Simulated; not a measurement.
# Sb_Mg in MgS (Fm-3m), charge 0, part 2 of 3

How does the lattice of MgS (Fm-3m) respond to Sb_Mg at charge 0, and which states lie at the filling edge? The model is a cell of 54 host atoms with 1 Mg taken out and 1 Sb put in.

Plane-wave PAW DFT, PBEsol; relaxation and single points of a defect supercell.

So far: The structure; Geometry, PBEsol.

### 3. Single point on the relaxed structure

Level of this step: plane-wave PAW DFT, PBEsol; single point of a neutral defect supercell on the structure relaxed with PBEsol.

The relaxed structure is kept and the sampling changed to a 2×2×2 shifted mesh. This run also reports how far each state near the gap is spread, and the spin density at the nuclei.

The sampling is now a 2×2×2 shifted mesh.

The input, q0_M1.point/input.yaml:

```yaml
crystal:
  checkpoint: "../q0_M1.relax.run"
  host: checkpoint
basis:
  ecutwfc: 420
  xc_grid: 2
hamiltonian:
  xc: pbesol
kpoints:
  mp_grid: { grid: [2, 2, 2], shift: [0.5, 0.5, 0.5] }
magnetization:
  spin_polarized: true
  initial_magnetization: 1
  spin_locking: { lock_magnetization: hard }
scf:
  occupations: { method: fermi_dirac, width: 0.01 }
  max_iter: 80
output:
  forces: true
  eigenvalues: true
  charged_corrections:
    epsilon: 5.53
    static_epsilon: 14.81
    defect_position: [0.666667, 0.666667, 0.333333]
  eigenstates: { localisation: true }
  populations: true
  efg: {}
  band_densities: [{ bands: [v1, v1] }, { bands: [c1, c1] }]
  write_density: true
  write_potential: true
  volumetric_format: npy
checkpoint:
  read: "../q0_M1.relax.run"
  write: "../q0_M1.point.run"
  compress: false
  write_wavefunctions: false
  write_every: 100000
```

The run is started by

```bash
> dft run input.yaml --threads 4 --pin off --max-ram 7536MiB --backend cpu --events-out ev --progress --plain --runs-dir out
```

Numbers of over 12 decimals in the logs are rounded to 6 here.

The program printed:

```text
[...]
crystal.checkpoint: the structure is that of <dir>, a `relax` run, at its step 7: its result, under pbesol at a charge of 0 e; 54 atoms read, 0 with a starting moment; crystal.structure_sha256 for this input is
Sb: output.efg is read without spin–orbit coupling, which moves field gradients at and beside such atoms by some per cent and up to a factor of two; PAW files take it under magnetization.noncollinear and magnetization.spin_orbit
[...]
Crystal: 54 atoms, lattice volume = 939.229 Å³
Basis set: ecut = 420 eV, 18197 PW (Γ), exchange–correlation on 150×150×150 points (8 copies of the dense FFT grid, shifted against one another)
Bands: 273, of which v1, the nominal top of the filled ones, is band 219 counted from 1 (218 counted from 0)
Symmetry: 1 space group operations
[...]
k-points: 4 of 8 (time reversal used)
[...]
Starting moments: Σ|m| = 1 μB on 54 of 54 sites; this step starts from the density that it was given
[...]
iter 1 solved again at ethr=2.16e-5 eV; its pass at ethr=3.10e-3 eV (dr2=9.42e-2 eV) is discarded
[...]
SCF iter   7: F=-80089.045466 eV  HF=-80089.045466 eV  |F-HF|=1.54e-9  |Δ(HF+E_count)|=   3.09e-9  Δρ=4.03e-7 (↑4.03e-7 ↓3.41e-7)  dr2=5.14e-9  dr2_m=1.71e-10  M=1.000 μB ∫|m|=1.058 μB  ethr=2.21e-11  ⟨swp⟩=7.4  Hψ=11091  notcnv=0
SCF 1 converged in 7 iterations: F = -80089.045466 eV  dr2 = 5.14e-9
[...]
SCF converged after 7 iterations
Stability checked in part: among states of this total moment the steps that led to this state did not find it unstable. No probe was made; neither looks for a lower state of another moment (fixed_total_moment; see scf.lower_state_search)
Magnetization: 1.0000 μB (219.0000 up, 218.0000 down)
Absolute magnetization: 1.0607 μB (∫|ρ↑−ρ↓|, with the PAW one-centre terms)
[...]
Per-site moments (μB) at R_I (Å): [(0.000187371, 1.052805), (0.0043343, 1.053154), (0.00114524, 1.065817), [... 51 left out ...]
Free energy (F): -80089.045466 eV
[...]
Internal energy: -80089.045466 eV  (E = F + TS)
E sigma→0 (E₀):  -80089.045466 eV
Entropy (-TS):   -0.000000 eV (-0.000 meV/atom)
Fermi energy:    9.583175 (↑ 9.680743, ↓ 8.338841) eV
[...]
--- Forces (eV/Å), atoms counted from 1 ---
  atom   1  Mg     0.02742761     0.01165267    -0.00790761
  atom   2  S      0.05963161     0.03878589     0.00782182
  [... 25 atoms left out ...]
  atom  28  S     -0.08943494    -0.04395225    -0.12619714
  [... 3 atoms left out ...]
  atom  32  S     -0.08864748    -0.13059455    -0.04203773
  [... 1 atom left out ...]
  atom  34  S      0.04591028     0.08065550     0.07999882
  [... 9 atoms left out ...]
  atom  44  S     -0.05392213    -0.07377254    -0.07405865
  atom  45  Mg    -0.00565750    -0.00759353    -0.00759489
  atom  46  S      0.08433440     0.13677765     0.03672855
  [... 2 atoms left out ...]
  atom  49  Mg    -0.00238675    -0.01109338    -0.00305744
  atom  50  S      0.09033530     0.03760169     0.13227739
  atom  51  Sb     0.00794780    -0.00470894    -0.00560049
  [... 1 atom left out ...]
  atom  53  Mg     0.01203917     0.00601353     0.00100414
  [... 1 atom left out ...]
  max |Σ_I F_I| component: 2.57e-7 eV/Å
--- PAW observables at the nuclei: V_zz in 10²¹ V/m², potentials from the cell's mean, atoms counted from 1 ---
  [... 54 lines on atoms farther from the defect left out ...]
  atom  28  S  V_zz =    +3.670112   η = 0.1148   by run symmetry: allowed
            electrostatic potential = -1633.426845 V   contact ρ = 19698.406129 e/Å³   contact ρ_s (e/Å³): all electrons +0.032788, valence +0.033858
  [... 6 lines on atoms farther from the defect left out ...]
  atom  32  S  V_zz =    +3.670065   η = 0.1167   by run symmetry: allowed
[...]
atom  34  S  V_zz =    +0.056439   η = 0.4999   by run symmetry: allowed
[...]
atom  44  S  V_zz =    +0.062278   η = 0.4468   by run symmetry: allowed
[...]
atom  45  Mg V_zz =    +0.357496   η = 0.1908   by run symmetry: allowed
[...]
atom  46  S  V_zz =    +3.715892   η = 0.1149   by run symmetry: allowed
[...]
atom  49  Mg V_zz =    +0.348722   η = 0.2463   by run symmetry: allowed
[...]
atom  50  S  V_zz =    +3.715475   η = 0.1135   by run symmetry: allowed
[...]
atom  51  Sb V_zz =   -53.045962   η = 0.0094   by run symmetry: allowed
[...]
atom  53  Mg V_zz =    +0.349161   η = 0.1842   by run symmetry: allowed
[...]
--- Band table (eV; the first three rows and the last of 8) ---
[...]
[... further k-points left out ...]
--- Löwdin populations: 54 sites ---
  site symbol       q [e]    m [muB]
     0     Mg      8.5669     0.0006
     1      S      7.2818     0.0045
  [... 25 atoms left out ...]
    27      S      7.0719     0.0016
  [... 3 atoms left out ...]
    31      S      7.0718     0.0016
  [... 1 atom left out ...]
    33      S      7.1463     0.0804
  [... 9 atoms left out ...]
    43      S      7.1461     0.0805
    44     Mg      8.5654     0.0065
    45      S      7.0704     0.0017
  [... 2 atoms left out ...]
    48     Mg      8.5655     0.0064
    49      S      7.0705     0.0017
    50     Sb     14.5701     0.5535
  [... 1 atom left out ...]
    52     Mg      8.5655     0.0065
  [... 1 atom left out ...]
  spilling = 0.009617 (of n_electrons = 437.000000)
--- Band densities, each state counted as filled ---
  window                                       electrons  max residual (eV)  cut levels
  bands: [v1, v1]                    1.000000 + 1.000000             4.8e-4           0
  bands: [c1, c1]                    1.000000 + 1.000000             4.9e-4           0
```

It took 3.5 min on 4 threads of Arm Neoverse V1, shared host; peak memory 5 GiB; 13 min of CPU time.

Under PBEsol at a 2×2×2 shifted mesh the largest force component on this structure is 0.14 eV/Å, so it isn't at rest in these settings.

From eigenstates.tsv, first k-point; energies on the run's zero. The participation number counts the atoms that a state is spread over, of 54; bands count from 0.

| spin | band | energy (eV) | occupation | participation | largest share on | share |
| --- | --- | --- | --- | --- | --- | --- |
| down | 212 | 6.241 | 1.00 | 26.4 | S36 | 0.07 |
| down | 213 | 6.345 | 1.00 | 32.0 | S34 | 0.04 |
| down | 214 | 6.358 | 1.00 | 28.3 | S34 | 0.06 |
| down | 215 | 6.617 | 1.00 | 33.7 | S4 | 0.04 |
| down | 216 | 6.619 | 1.00 | 31.8 | S26 | 0.05 |
| down | 217 | 6.785 | 1.00 | 13.0 | Sb51 | 0.16 |
| down | 218 | 9.615 | 0.00 | 6.6 | Sb51 | 0.35 |
| down | 219 | 9.960 | 0.00 | 12.2 | Sb51 | 0.23 |
| down | 220 | 9.961 | 0.00 | 16.8 | Sb51 | 0.18 |
| down | 221 | 10.386 | 0.00 | 34.2 | Mg37 | 0.06 |
| down | 222 | 10.406 | 0.00 | 30.4 | Mg25 | 0.09 |
| up | 213 | 6.330 | 1.00 | 32.9 | S24 | 0.04 |
| up | 214 | 6.346 | 1.00 | 29.3 | S34 | 0.06 |
| up | 215 | 6.603 | 1.00 | 33.7 | S42 | 0.04 |
| up | 216 | 6.611 | 1.00 | 31.7 | S26 | 0.05 |
| up | 217 | 6.697 | 1.00 | 13.6 | Sb51 | 0.15 |
| up | 218 | 9.248 | 1.00 | 5.8 | Sb51 | 0.37 |
| up | 219 | 9.867 | 0.00 | 11.1 | Sb51 | 0.26 |
| up | 220 | 9.892 | 0.00 | 16.3 | Sb51 | 0.19 |
| up | 221 | 10.363 | 0.00 | 35.1 | Mg37 | 0.06 |
| up | 222 | 10.399 | 0.00 | 30.0 | Mg25 | 0.09 |
| up | 223 | 10.423 | 0.00 | 34.9 | Sb51 | 0.04 |

Under PBEsol at the first k-point of a 2×2×2 shifted mesh, the highest filled state is spin up, spread over 6 of 54 atoms, and the lowest empty one, 0.37 eV above it, is spin down, spread over 7 of 54 atoms.

Löwdin populations of the atoms near the centre, and their excess over far atoms of the same element, which can also hold differences between inequivalent host sites (the log counts sites from 0):

| atom | distance from the centre (Å) | electrons | excess |
| --- | --- | --- | --- |
| Sb51 | 0.00 | 14.570 | - |
| S28 | 2.64 | 7.072 | -0.210 |
| S32 | 2.64 | 7.072 | -0.210 |
| S46 | 2.64 | 7.070 | -0.211 |
| S50 | 2.64 | 7.071 | -0.211 |
| S44 | 2.87 | 7.146 | -0.136 |
| S34 | 2.87 | 7.146 | -0.136 |
| Mg45 | 3.66 | 8.565 | -0.004 |

The largest moments in the atoms' spheres: Sb51 0.22, S44 0.07, S34 0.07, Mg7 0.03, Mg23 0.03, S46 0.00 μB.

Isotropic hyperfine couplings from the contact spin densities (Fermi contact term with core polarisation, no dipolar part), the largest:

```
atom  isotope  distance from the centre (Å)  contact spin density (e/Å³)  A (MHz)
Sb51    121Sb                          0.00                       -0.729   -116.2
 S44      33S                          2.87                         1.48     75.5
 S34      33S                          2.87                         1.48     75.2
 Mg7     25Mg                          5.29                         1.03    -41.7
Mg23     25Mg                          5.29                         1.03    -41.6
Mg53     25Mg                          3.66                        0.134     -5.4
Mg39     25Mg                          3.67                        0.134     -5.4
Mg45     25Mg                          3.66                        0.133     -5.4
Mg49     25Mg                          3.67                        0.133     -5.4
  S4      33S                          5.76                       0.0865      4.4
```

Spin density in the ac plane at fractional y = 0.667, through the centre, with atoms of Mg and Sb within 0.45 Å of it.

Values in units of 1e-2 e/Å³, 13 rows by 16 columns, each cell a mean:
```
0.0 0.1 0.0 0.0 0.0 0.0 0.0 0.0 0.0 0.1 0.1 0.0 0.0 0.0 0.0 0.0
0.0 0.0 0.0 0.0 0.0 0.0 0.0 0.0 0.0 0.0 0.0 0.0 0.0 0.0 0.0 0.0
0.0 0.0 0.0 0.0 0.0 0.0 0.0 0.0 0.0 0.0 0.0 0.0 0.0 0.0 0.0 0.0
0.0 0.0 0.0 0.1 0.0 0.0 0.0 0.0 0.0 0.0 0.0 0.1 0.0 0.0 0.0 0.0
0.0 0.0 0.0 0.0 0.1 0.0 0.0 0.0 0.0 0.0 0.0 0.0 0.1 0.0 0.0 0.0
0.0 0.0 0.0 0.0 0.0 0.0 0.0 0.0 0.1 0.1 0.1 0.0 0.0 0.0 0.0 0.0
0.0 0.0 0.0 0.0 0.0 0.0 0.0 0.2 1.3 2.7 2.2 0.7 0.1 0.0 0.0 0.0
0.0 0.0 0.0 0.0 0.0 0.0 0.0 0.2 1.4 4.2 4.7 2.9 0.6 0.0 0.0 0.0
0.0 0.0 0.0 0.0 0.0 0.0 0.0 0.0 0.1 0.4 2.7 1.4 0.3 0.0 0.0 0.0
0.0 0.0 0.0 0.0 0.0 0.0 0.0 0.0 0.1 1.2 3.7 4.3 2.9 0.6 0.1 0.0
0.0 0.0 0.0 0.0 0.0 0.0 0.0 0.0 0.0 0.2 1.4 3.2 2.6 0.9 0.1 0.0
0.0 0.0 0.0 0.0 0.0 0.0 0.0 0.0 0.0 0.0 0.0 0.1 0.2 0.1 0.0 0.0
0.1 0.1 0.0 0.0 0.0 0.0 0.0 0.0 0.1 0.1 0.0 0.0 0.0 0.0 0.0 0.0
```
Columns run along a (11.0 Å), rows up along c (11.0 Å). Atoms in or near the plane, at fractional coordinates: Mg at (0.00, 0.00), Mg at (0.00, 0.33), Mg at (0.00, 0.67), Mg at (0.33, 0.00), Mg at (0.33, 0.33), Mg at (0.33, 0.67), Mg at (0.67, 0.00), Sb at (0.67, 0.33), Mg at (0.66, 0.67).

Electrostatic potential energy in the ac plane at fractional y = 0.667, through the centre, with atoms of Mg and Sb within 0.45 Å of it. With pseudopotentials it is smooth inside the atoms' cores, unlike the true potential.

Values in eV, 13 rows by 16 columns, each cell a mean:
```
-39  -7   8  10   0 -33 -19   6  10   6 -22 -33   1  10   8 -11
  6   6   9  10  10   7   5   8  10  10   9   5   7  10  10   9
  9  10  10   8   6   8  10  10   9   7   7  10  10  10   8   7
-15   7  10   6 -20 -28   2  10   8  -8 -31  -4   9  10   1 -28
-50  -6   9   9 -10 -49 -20   7  10   0 -42 -36   4  10   6 -26
 -1   3   9  10   9   3   1   7  10  10   5  -1   5  10  10   7
 10  10  10  10   9  10  10  10   9   8   8  10  10  10   9   9
 -1   9  10   6  -8  -6   7  10   6 -10 -12  -1   9  10   4  -9
-51  -4   9   7 -23 -56 -14   8   8 -11 -19 -18  -1   9   4 -37
-17  -4   8  10   6 -12  -8   7  10   6  -8 -15  -5   9   9   2
  9   8  10  10  10   9   8  10  10  10   9   7   8  10  10  10
  7  10  10   7   2   4   9  11   9   4   2   8  10  10   6   2
-32   3  10   6 -23 -45  -6   9   9  -6 -46 -21   7  10   2 -37
```
Columns run along a (11.0 Å; values clipped at the 3rd and 97th percentile), rows up along c (11.0 Å). Atoms in or near the plane, at fractional coordinates: Mg at (0.00, 0.00), Mg at (0.00, 0.33), Mg at (0.00, 0.67), Mg at (0.33, 0.00), Mg at (0.33, 0.33), Mg at (0.33, 0.67), Mg at (0.67, 0.00), Sb at (0.67, 0.33), Mg at (0.66, 0.67).

Valence density in the ac plane at fractional y = 0.667, through the centre, with atoms of Mg and Sb within 0.45 Å of it. It is the smooth field of the valence electrons, not physical close to the nuclei.

Ten steps, logarithmic in the rise over the least value, from '0' (0 e/Å³) to '9' (22 e/Å³), each cell a mean:
```
9840000005885000000379720000026
4420000000242000000014310000001
0000000000000000000000000000000
0000000000000000000000000000000
0000000000000000000000000000000
0000000001000000000000000000000
5100000036630000002564000000146
9610000038983000002799400000059
9730000005884000000488610000026
3310000000232000000023200000001
0000000000000000000000000000000
0000000000000000000000000000000
0000000000000000001100000000000
0000000000000000012321000000000
5200000036630000014665210000046
9720000038983000013798521000059
9840000005884000002578741000026
3320000000232000000134431000000
0000000000000000000011211000000
0000000000000000000000000000000
0000000000000000000000000000000
0000000000000000000000000000000
4100000026630000001564000000036
9610000038983000001699500000059
```
Columns run along a (11.0 Å), rows up along c (11.0 Å). Atoms in or near the plane, at fractional coordinates: Mg at (0.00, 0.00), Mg at (0.00, 0.33), Mg at (0.00, 0.67), Mg at (0.33, 0.00), Mg at (0.33, 0.33), Mg at (0.33, 0.67), Mg at (0.67, 0.00), Sb at (0.67, 0.33), Mg at (0.66, 0.67).

[end of part 2 of 3]

[Logs are printed without paths, hosts, clocks, repeated set-up lines and the standing remarks that a program may print on its own settings, such as how far it seeks lower states.]

[Hosts, paths, dates, database ids (printed as entryN), source tags and the programs' standing remarks are cut or masked in the printed files.]

[A defect's name tells the site on which it was built; relaxed atoms can leave that site.]

[For some hosts the program warned that the k-mesh of the response run may be too coarse for force constants and the static dielectric constant; such warnings are not shown here.]
